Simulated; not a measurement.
# H_Cl in NaCl (Fm-3m), charge 0

Wanted: the geometry of H_Cl at charge 0 in NaCl (Fm-3m), and the states that it brings. We take a cell of 64 host atoms with 1 Cl taken out and 1 H put in.

Method: plane-wave PAW DFT, PBEsol; relaxation and single points of a defect supercell.

**1. Set-up**

The cell holds 64 atoms: 32 Na, 31 Cl and 1 H. Cell: a = 11.200 Å, b = 11.200 Å, c = 11.200 Å, α = 90.0°, β = 90.0°, γ = 90.0°. It derives from NaCl (space group Fm-3m). Nearest the centre at fractional (0.250, 0.500, 0.500): H31 at 0.00 Å, Na28 at 2.80 Å, Na27 at 2.80 Å, Na12 at 2.80 Å, Na19 at 2.80 Å, Na25 at 2.80 Å, Na57 at 2.80 Å, Cl32 at 3.96 Å.

Structure file:

```xyz
64
Lattice="11.2000 0.0000 0.0000 0.0000 11.2000 0.0000 0.0000 0.0000 11.2000" Properties=species:S:1:pos:R:3 pbc="T T T"
Na    0.0000    0.0000    0.0000
Na    0.0000    2.8000    2.8000
Na    2.8000    0.0000    2.8000
Na    2.8000    2.8000    0.0000
Cl    0.0000    0.0000    2.8000
Cl    0.0000    2.8000    0.0000
Cl    2.8000    0.0000    0.0000
Cl    2.8000    2.8000    2.8000
Na    0.0000    0.0000    5.6000
Na    0.0000    2.8000    8.4000
Na    2.8000    0.0000    8.4000
Na    2.8000    2.8000    5.6000
Cl    0.0000    0.0000    8.4000
Cl    0.0000    2.8000    5.6000
Cl    2.8000    0.0000    5.6000
Cl    2.8000    2.8000    8.4000
Na    0.0000    5.6000    0.0000
Na    0.0000    8.4000    2.8000
Na    2.8000    5.6000    2.8000
Na    2.8000    8.4000    0.0000
Cl    0.0000    5.6000    2.8000
Cl    0.0000    8.4000    0.0000
Cl    2.8000    5.6000    0.0000
Cl    2.8000    8.4000    2.8000
Na    0.0000    5.6000    5.6000
Na    0.0000    8.4000    8.4000
Na    2.8000    5.6000    8.4000
Na    2.8000    8.4000    5.6000
Cl    0.0000    5.6000    8.4000
Cl    0.0000    8.4000    5.6000
H     2.8000    5.6000    5.6000
Cl    2.8000    8.4000    8.4000
Na    5.6000    0.0000    0.0000
Na    5.6000    2.8000    2.8000
Na    8.4000    0.0000    2.8000
Na    8.4000    2.8000    0.0000
Cl    5.6000    0.0000    2.8000
Cl    5.6000    2.8000    0.0000
Cl    8.4000    0.0000    0.0000
Cl    8.4000    2.8000    2.8000
Na    5.6000    0.0000    5.6000
Na    5.6000    2.8000    8.4000
Na    8.4000    0.0000    8.4000
Na    8.4000    2.8000    5.6000
Cl    5.6000    0.0000    8.4000
Cl    5.6000    2.8000    5.6000
Cl    8.4000    0.0000    5.6000
Cl    8.4000    2.8000    8.4000
Na    5.6000    5.6000    0.0000
Na    5.6000    8.4000    2.8000
Na    8.4000    5.6000    2.8000
Na    8.4000    8.4000    0.0000
Cl    5.6000    5.6000    2.8000
Cl    5.6000    8.4000    0.0000
Cl    8.4000    5.6000    0.0000
Cl    8.4000    8.4000    2.8000
Na    5.6000    5.6000    5.6000
Na    5.6000    8.4000    8.4000
Na    8.4000    5.6000    8.4000
Na    8.4000    8.4000    5.6000
Cl    5.6000    5.6000    8.4000
Cl    5.6000    8.4000    5.6000
Cl    8.4000    5.6000    5.6000
Cl    8.4000    8.4000    8.4000
```

The host's dielectric constants go in as inputs: 2.57 for the electrons alone, 6.01 with the ions, from a response run on this crystal (DFPT, PBEsol) at that run's own cell.

The cell's shortest repeat is 11.2 Å.

**2. Relaxing the atoms, PBEsol**

Random displacements of about 0.05 Å break the site symmetry at the start, so that the relaxation can reach a distorted minimum if there is one. Forces are taken at the zone centre alone.

q0.relax_smeared/input.yaml reads:

```yaml
crystal:
  lattice:
    - [5.6, 0.0, 0.0]
    - [0.0, 5.6, 0.0]
    - [0.0, 0.0, 5.6]
  atoms:
    - { symbol: Na, position: [0.0, 0.0, 0.0] }
    - { symbol: Na, position: [0.0, 0.5, 0.5] }
    - { symbol: Na, position: [0.5, 0.0, 0.5] }
    - { symbol: Na, position: [0.5, 0.5, 0.0] }
    - { symbol: Cl, position: [0.0, 0.0, 0.5] }
    - { symbol: Cl, position: [0.0, 0.5, 0.0] }
    - { symbol: Cl, position: [0.5, 0.0, 0.0] }
    - { symbol: Cl, position: [0.5, 0.5, 0.5] }
  supercell: [2, 2, 2]
  defects: [{ substitution: { at: 30, symbol: H } }]
basis:
  ecutwfc: 420
  xc_grid: 2
hamiltonian:
  xc: pbesol
kpoints:
  mp_grid: { grid: [1, 1, 1] }
scf:
  occupations: { method: fermi_dirac, width: 0.01 }
  max_iter: 100
output:
  forces: true
  charged_corrections: { epsilon: 2.57, static_epsilon: 6.01 }
relax:
  f_tol: 0.01
  max_steps: 80
  random_displacement: { amplitude: 0.05, seed: 7 }
checkpoint:
  write: "../q0.relax_smeared.run"
  compress: false
  write_wavefunctions: true
  write_every: 100000
```

Command:

```
$ dft run input.yaml --threads 4 --pin off --max-ram 7536MiB --backend cpu --events-out ev --progress --plain --runs-dir out
```

Numbers of over 12 decimals in the logs are rounded to 6 here.

Output:

```text
[... repeated set-up lines and file paths are left out, and long positions are rounded to six places ...]
Engine: dft, x86_64-unknown-linux-gnu
Pseudopotentials: kind: paw
Pseudopotential: Na, paw, valence charge 9, recommended cutoff 420 eV (normal), Na.paw
Pseudopotential: Cl, paw, valence charge 7, recommended cutoff 420 eV (normal), Cl.paw
Pseudopotential: H, paw, valence charge 1, recommended cutoff 420 eV (normal), H.paw
Functional definition: PBEsol
  exchange = pbesol_x
  correlation = pbesol_c
Crystal: 64 atoms, lattice volume = 1404.928 Å³
Basis set: ecut = 420 eV, 27609 PW (Γ), exchange–correlation on 150×150×150 points (8 copies of the dense FFT grid, shifted against one another)
Bands: 317, of which v1, the nominal top of the filled ones, is band 253 counted from 1 (252 counted from 0)
Symmetry: 1 space group operations
k-points: 1
Non-local potential: Na, projectors of the file, l = 0: 3, l = 1: 2, l = 2: 1
Non-local potential: Cl, projectors of the file, l = 0: 2, l = 1: 2, l = 2: 2
Non-local potential: H, projectors of the file, l = 0: 2, l = 1: 1
PAW form: soft (Blöchl's): semilocal exchange-correlation on the pseudo side does not see the compensation charge
PAW frozen core: Na, regenerated for the run's functional, and the local potential with it (the file was generated under x = pbe(κ = 0.804, μ = 0.219515), c = pbe(β = 0.066725))
PAW frozen core: Cl, regenerated for the run's functional, and the local potential with it (the file was generated under x = pbe(κ = 0.804, μ = 0.219515), c = pbe(β = 0.066725))
PAW one-centre angular grid: Na, 110 points (default); XC on 64 Gauss nodes
PAW one-centre angular grid: Cl, 110 points (default); XC on 64 Gauss nodes
PAW one-centre angular grid: H, 110 points (default); XC on 64 Gauss nodes
Initial density: superposition of atomic densities (neutral atoms: chi_scale 0, normalization atom), corrected by the library's trained network
Initial wavefunctions: pseudopotential atomic-orbital guess
Functional: x = pbesol(κ = 0.804, μ = 0.123457), c = pbesol(β = 0.046)
SCF iter   1: F=—  HF=-80240.306817 eV  |F-HF|=—  |Δ(HF+E_count)|=         —  Δρ=3.74e-3  dr2=2.52e-1  ethr=1.77e-3  ⟨swp⟩=6.0  Hψ=1175  notcnv=0  defer=13
preconditioner: auto → Resta (q_TF=auto, 2.301 Å⁻¹)  ε∞=2.7  [insulator: Δε(μ)=3.413 eV  Ē_g=12.109 eV  σ=0.010 eV  W_gap=1.00  n_scr=256 (ndim 8)  ℏωp=15.7 eV  f_vac=0.030  D(μ)=0.00/eV (n_scr^D=0)  ε∞_Penn≈2.7]
SCF iter   2: F=—  HF=-80240.181751 eV  |F-HF|=—  |Δ(HF+E_count)|=   1.25e-1  Δρ=1.38e-3  dr2=3.42e-2  ethr=4.99e-5  ⟨swp⟩=2.0  Hψ=456  notcnv=0  defer=60
SCF iter   3: F=—  HF=-80240.174830 eV  |F-HF|=—  |Δ(HF+E_count)|=   6.92e-3  Δρ=3.68e-4  dr2=1.66e-3  ethr=6.75e-6  ⟨swp⟩=2.0  Hψ=385  notcnv=0  defer=60
SCF iter   4: F=—  HF=-80240.173340 eV  |F-HF|=—  |Δ(HF+E_count)|=   1.49e-3  Δρ=1.21e-4  dr2=1.30e-4  ethr=3.29e-7  ⟨swp⟩=2.0  Hψ=509  notcnv=0  defer=60
SCF iter   5: F=—  HF=-80240.173303 eV  |F-HF|=—  |Δ(HF+E_count)|=   3.68e-5  Δρ=2.85e-5  dr2=1.03e-5  ethr=2.56e-8  ⟨swp⟩=2.0  Hψ=510  notcnv=0  defer=60
SCF iter   6: F=-80240.173318 eV  HF=-80240.173318 eV  |F-HF|=4.55e-7  |Δ(HF+E_count)|=   1.51e-5  Δρ=9.89e-6  dr2=1.17e-6  ethr=4.94e-10  ⟨swp⟩=4.0  Hψ=920  notcnv=0
SCF 1 converged in 6 iterations: F = -80240.173318 eV  dr2 = 1.17e-6
  greatest PAW one-centre occupation: 0.999 electrons in one spin orbital (limit 2), on the Na atom at site 42 (counted from 0), in its partial waves of l = 0
relax step   1: F+E_penalty+E_count = -80240.17331779 eV  Δ(F+E_penalty+E_count) = +0.000e0 eV  max|allowed force component| = 2.494e-1 eV/Å  Δτ_max = 0.0000 Å  (6 SCF iters, dr2 threshold 2.50e-6 eV, accepted)
[... the SCF cycles and remarks between the steps are left out from here to the last step ...]
relax step   2: F+E_penalty+E_count = -80240.39330686 eV  Δ(F+E_penalty+E_count) = -2.200e-1 eV  max|allowed force component| = 8.378e-2 eV/Å  Δτ_max = 0.1205 Å  (6 SCF iters, dr2 threshold 3.89e-6 eV, accepted)
relax step   3: F+E_penalty+E_count = -80240.42983674 eV  Δ(F+E_penalty+E_count) = -3.653e-2 eV  max|allowed force component| = 3.373e-2 eV/Å  Δτ_max = 0.0476 Å  (6 SCF iters, dr2 threshold 4.39e-7 eV, accepted)
relax step   4: F+E_penalty+E_count = -80240.43425538 eV  Δ(F+E_penalty+E_count) = -4.419e-3 eV  max|allowed force component| = 2.809e-3 eV/Å  Δτ_max = 0.0236 Å  (6 SCF iters, dr2 threshold 1.28e-7 eV, accepted)
iter 1 solved again at ethr=4.98e-10 eV; its pass at ethr=3.10e-3 eV (dr2=2.52e-6 eV) is discarded
SCF iter   1: F=—  HF=-80240.433712 eV  |F-HF|=—  |Δ(HF+E_count)|=         —  Δρ=1.34e-5  dr2=2.83e-6  ethr=4.98e-10  ⟨swp⟩=2.0  Hψ=974  notcnv=0  defer=60
SCF iter   2: F=—  HF=-80240.434255 eV  |F-HF|=—  |Δ(HF+E_count)|=   5.43e-4  Δρ=6.16e-6  dr2=8.00e-7  ethr=4.98e-10  ⟨swp⟩=3.0  Hψ=607  notcnv=0  defer=60
SCF iter   3: F=—  HF=-80240.434255 eV  |F-HF|=—  |Δ(HF+E_count)|=   1.03e-7  Δρ=3.85e-6  dr2=3.03e-7  ethr=1.58e-10  ⟨swp⟩=2.0  Hψ=307  notcnv=0  defer=60
SCF iter   4: F=-80240.434255 eV  HF=-80240.434255 eV  |F-HF|=2.55e-8  |Δ(HF+E_count)|=   9.63e-8  Δρ=2.08e-6  dr2=7.87e-8  ethr=1.98e-11  ⟨swp⟩=2.0  Hψ=917  notcnv=0
SCF 5 converged in 4 iterations: F = -80240.434255 eV  dr2 = 7.87e-8
relax step   5: F+E_penalty+E_count = -80240.43425535 eV  Δ(F+E_penalty+E_count) = +2.859e-8 eV  max|allowed force component| = 2.808e-3 eV/Å  Δτ_max = 0.0000 Å  (4 SCF iters, accepted)
NSCF: frozen V_eff on 1 k-points
the band table was solved once a step of the walk had ended and its energy, with any forces and stress, was formed, with the checks that follow a solve (1270 applications of the Hamiltonian). They found nothing against the state; [...]
SCF converged after 4 iterations
Free energy (F): -80240.434255 eV
Harris-Foulkes:  -80240.434255 eV  (|F-HF|=2.55e-8)
Internal energy: -80240.434255 eV  (E = F + TS)
E sigma→0 (E₀):  -80240.434255 eV
Fermi energy:    4.270737 eV
--- Per-component energies (eV) ---
  E_band       = -7443.212382
  E_kinetic    = 8893.255836
  E_local      = -48697.702410  (includes V_loc(G=0)·N_el)
  E_nonlocal   = 4606.309482
  E_hartree    = 17154.189328
  E_xc         = -4541.026573
  E_vxc        = -5387.085532  (∫ρ·V_xc dr)
  E_paw        = -28008.891650  (= ΣΔE_a)
  E_vpaw       = -1166.368405  (= ΣTr[D̂ρ^β])
  E_aug_tail   = 0.001603  (compensation charges beyond the density's cutoff)
  E_ewald      = -29650.751468
  E_core_change = 4.181596  (= ΣΔE_core)
  E_smearing   = -0.000000  (= −TS)
  E_closure    = -0.000000  (closes the sum)
  Σ components = -80240.434255   (vs F -80240.434255, Δ=0.00e0)
--- Forces (eV/Å), atoms counted from 1 ---
  atom   1  Na     0.00003770     0.00042111    -0.00034257
  atom   2  Na    -0.00034009    -0.00034729     0.00074397
  [... 9 atoms left out ...]
  atom  12  Na    -0.00021230     0.00163253    -0.00006388
  [... 1 atom left out ...]
  atom  14  Cl    -0.00047944    -0.00012765     0.00055113
  [... 4 atoms left out ...]
  atom  19  Na    -0.00132915    -0.00071962     0.00002936
  [... 4 atoms left out ...]
  atom  24  Cl     0.00054355    -0.00040573     0.00013912
  atom  25  Na    -0.00237410     0.00038945    -0.00025556
  [... 1 atom left out ...]
  atom  27  Na    -0.00015933    -0.00001292    -0.00067721
  atom  28  Na     0.00030109     0.00147370    -0.00029002
  [... 1 atom left out ...]
  atom  30  Cl     0.00007798    -0.00007239    -0.00025005
  atom  31  H      0.00280925    -0.00129558     0.00015467
  [... 25 atoms left out ...]
  atom  57  Na    -0.00156845    -0.00028171    -0.00002630
  [... 7 atoms left out ...]
  max |Σ_I F_I| component: 6.15e-5 eV/Å
--- Band table (eV) ---
  k-point 0: bands = ["-47.5118", "-47.5102", "-47.5084", "-47.5068", [... 309 left out ...] "10.6842", "10.6844", "10.8279", "10.8281"]
--- Relaxed structure (5 steps of the walk, 5 accepted, 0 SCFs on fresh bases) ---
  F+E_penalty+E_count = -80240.43425535 eV   max|allowed force component| = 2.808e-3 eV/Å
  atoms:
    - { symbol: Na, position: [0.000590, -0.000517, -5.6421376195647246e-5] }
    - { symbol: Na, position: [0.000249, 0.249455, 0.249741] }
    [... 9 atoms left out ...]
    - { symbol: Na, position: [0.250365, 0.259608, 0.499940] }
    [... 1 atom left out ...]
    - { symbol: Cl, position: [0.001875, 0.250921, 0.499877] }
    [... 4 atoms left out ...]
    - { symbol: Na, position: [0.250443, 0.499556, 0.260539] }
    [... 4 atoms left out ...]
    - { symbol: Cl, position: [0.250339, 0.748089, 0.251360] }
    - { symbol: Na, position: [0.011541, 0.499506, 0.499945] }
    [... 1 atom left out ...]
    - { symbol: Na, position: [0.250353, 0.499505, 0.739591] }
    - { symbol: Na, position: [0.250299, 0.738574, 0.499961] }
    [... 1 atom left out ...]
    - { symbol: Cl, position: [0.001760, 0.748101, 0.499955] }
    - { symbol: H, position: [0.249728, 0.499914, 0.499856] }
    [... 25 atoms left out ...]
    - { symbol: Na, position: [0.490390, 0.499549, 0.499926] }
    [... 7 atoms left out ...]
```

Run time: 31 s. Hardware: 4 threads of Intel Xeon Platinum 8259CL at 2.50GHz (Skylake/Cascade Lake), shared host; peak memory 1.6 GiB; 1.9 min of CPU time.

The steps of the relaxation:

```tsv
step	energy less that of the first step (eV)	largest force component (eV/Å)
1	0.0000	0.2494
2	-0.2200	0.0838
3	-0.2565	0.0337
4	-0.2609	0.0028
5	-0.2609	0.0028
```

The atoms that moved most (Å, from the sites as typed, ahead of the random displacement, the mean shift of all atoms taken out):

```tsv
atom	dx	dy	dz	length
Na25	0.125	0.000	0.000	0.125
Na28	-0.001	-0.123	0.000	0.123
Na19	0.001	0.000	0.119	0.119
Na27	0.000	0.000	-0.116	0.116
Na12	0.000	0.113	0.000	0.113
Na57	-0.112	0.000	0.000	0.112
Cl46	-0.017	0.017	0.000	0.024
Cl61	-0.017	0.000	-0.017	0.024
```

The largest force component ends at 0.0028 eV/Å, within the tolerance of 0.01 eV/Å. The energy fell by 0.26 eV, counted from the randomly displaced start.

Neighbours of H31 at the end:

```tsv
atom	distance (Å)
Na25	2.668
Na28	2.673
Na19	2.680
Na27	2.685
Na12	2.691
Na57	2.695
Cl30	3.929
Cl21	3.931
Cl29	3.933
Cl24	3.933
Cl32	3.934
Cl14	3.935
Cl62	3.938
Cl8	3.939
Cl16	3.940
Cl53	3.941
```

(Continued in part 2 of 2.)

[Logs are printed without paths, hosts, clocks, repeated set-up lines and the standing remarks that a program may print on its own settings, such as how far it seeks lower states.]

[Hosts, paths, dates, database ids (printed as entryN), source tags and the programs' standing remarks are cut or masked in the printed files.]

[A defect's name tells the site on which it was built; relaxed atoms can leave that site.]

[For some hosts the program warned that the k-mesh of the response run may be too coarse for force constants and the static dielectric constant; such warnings are not shown here.]
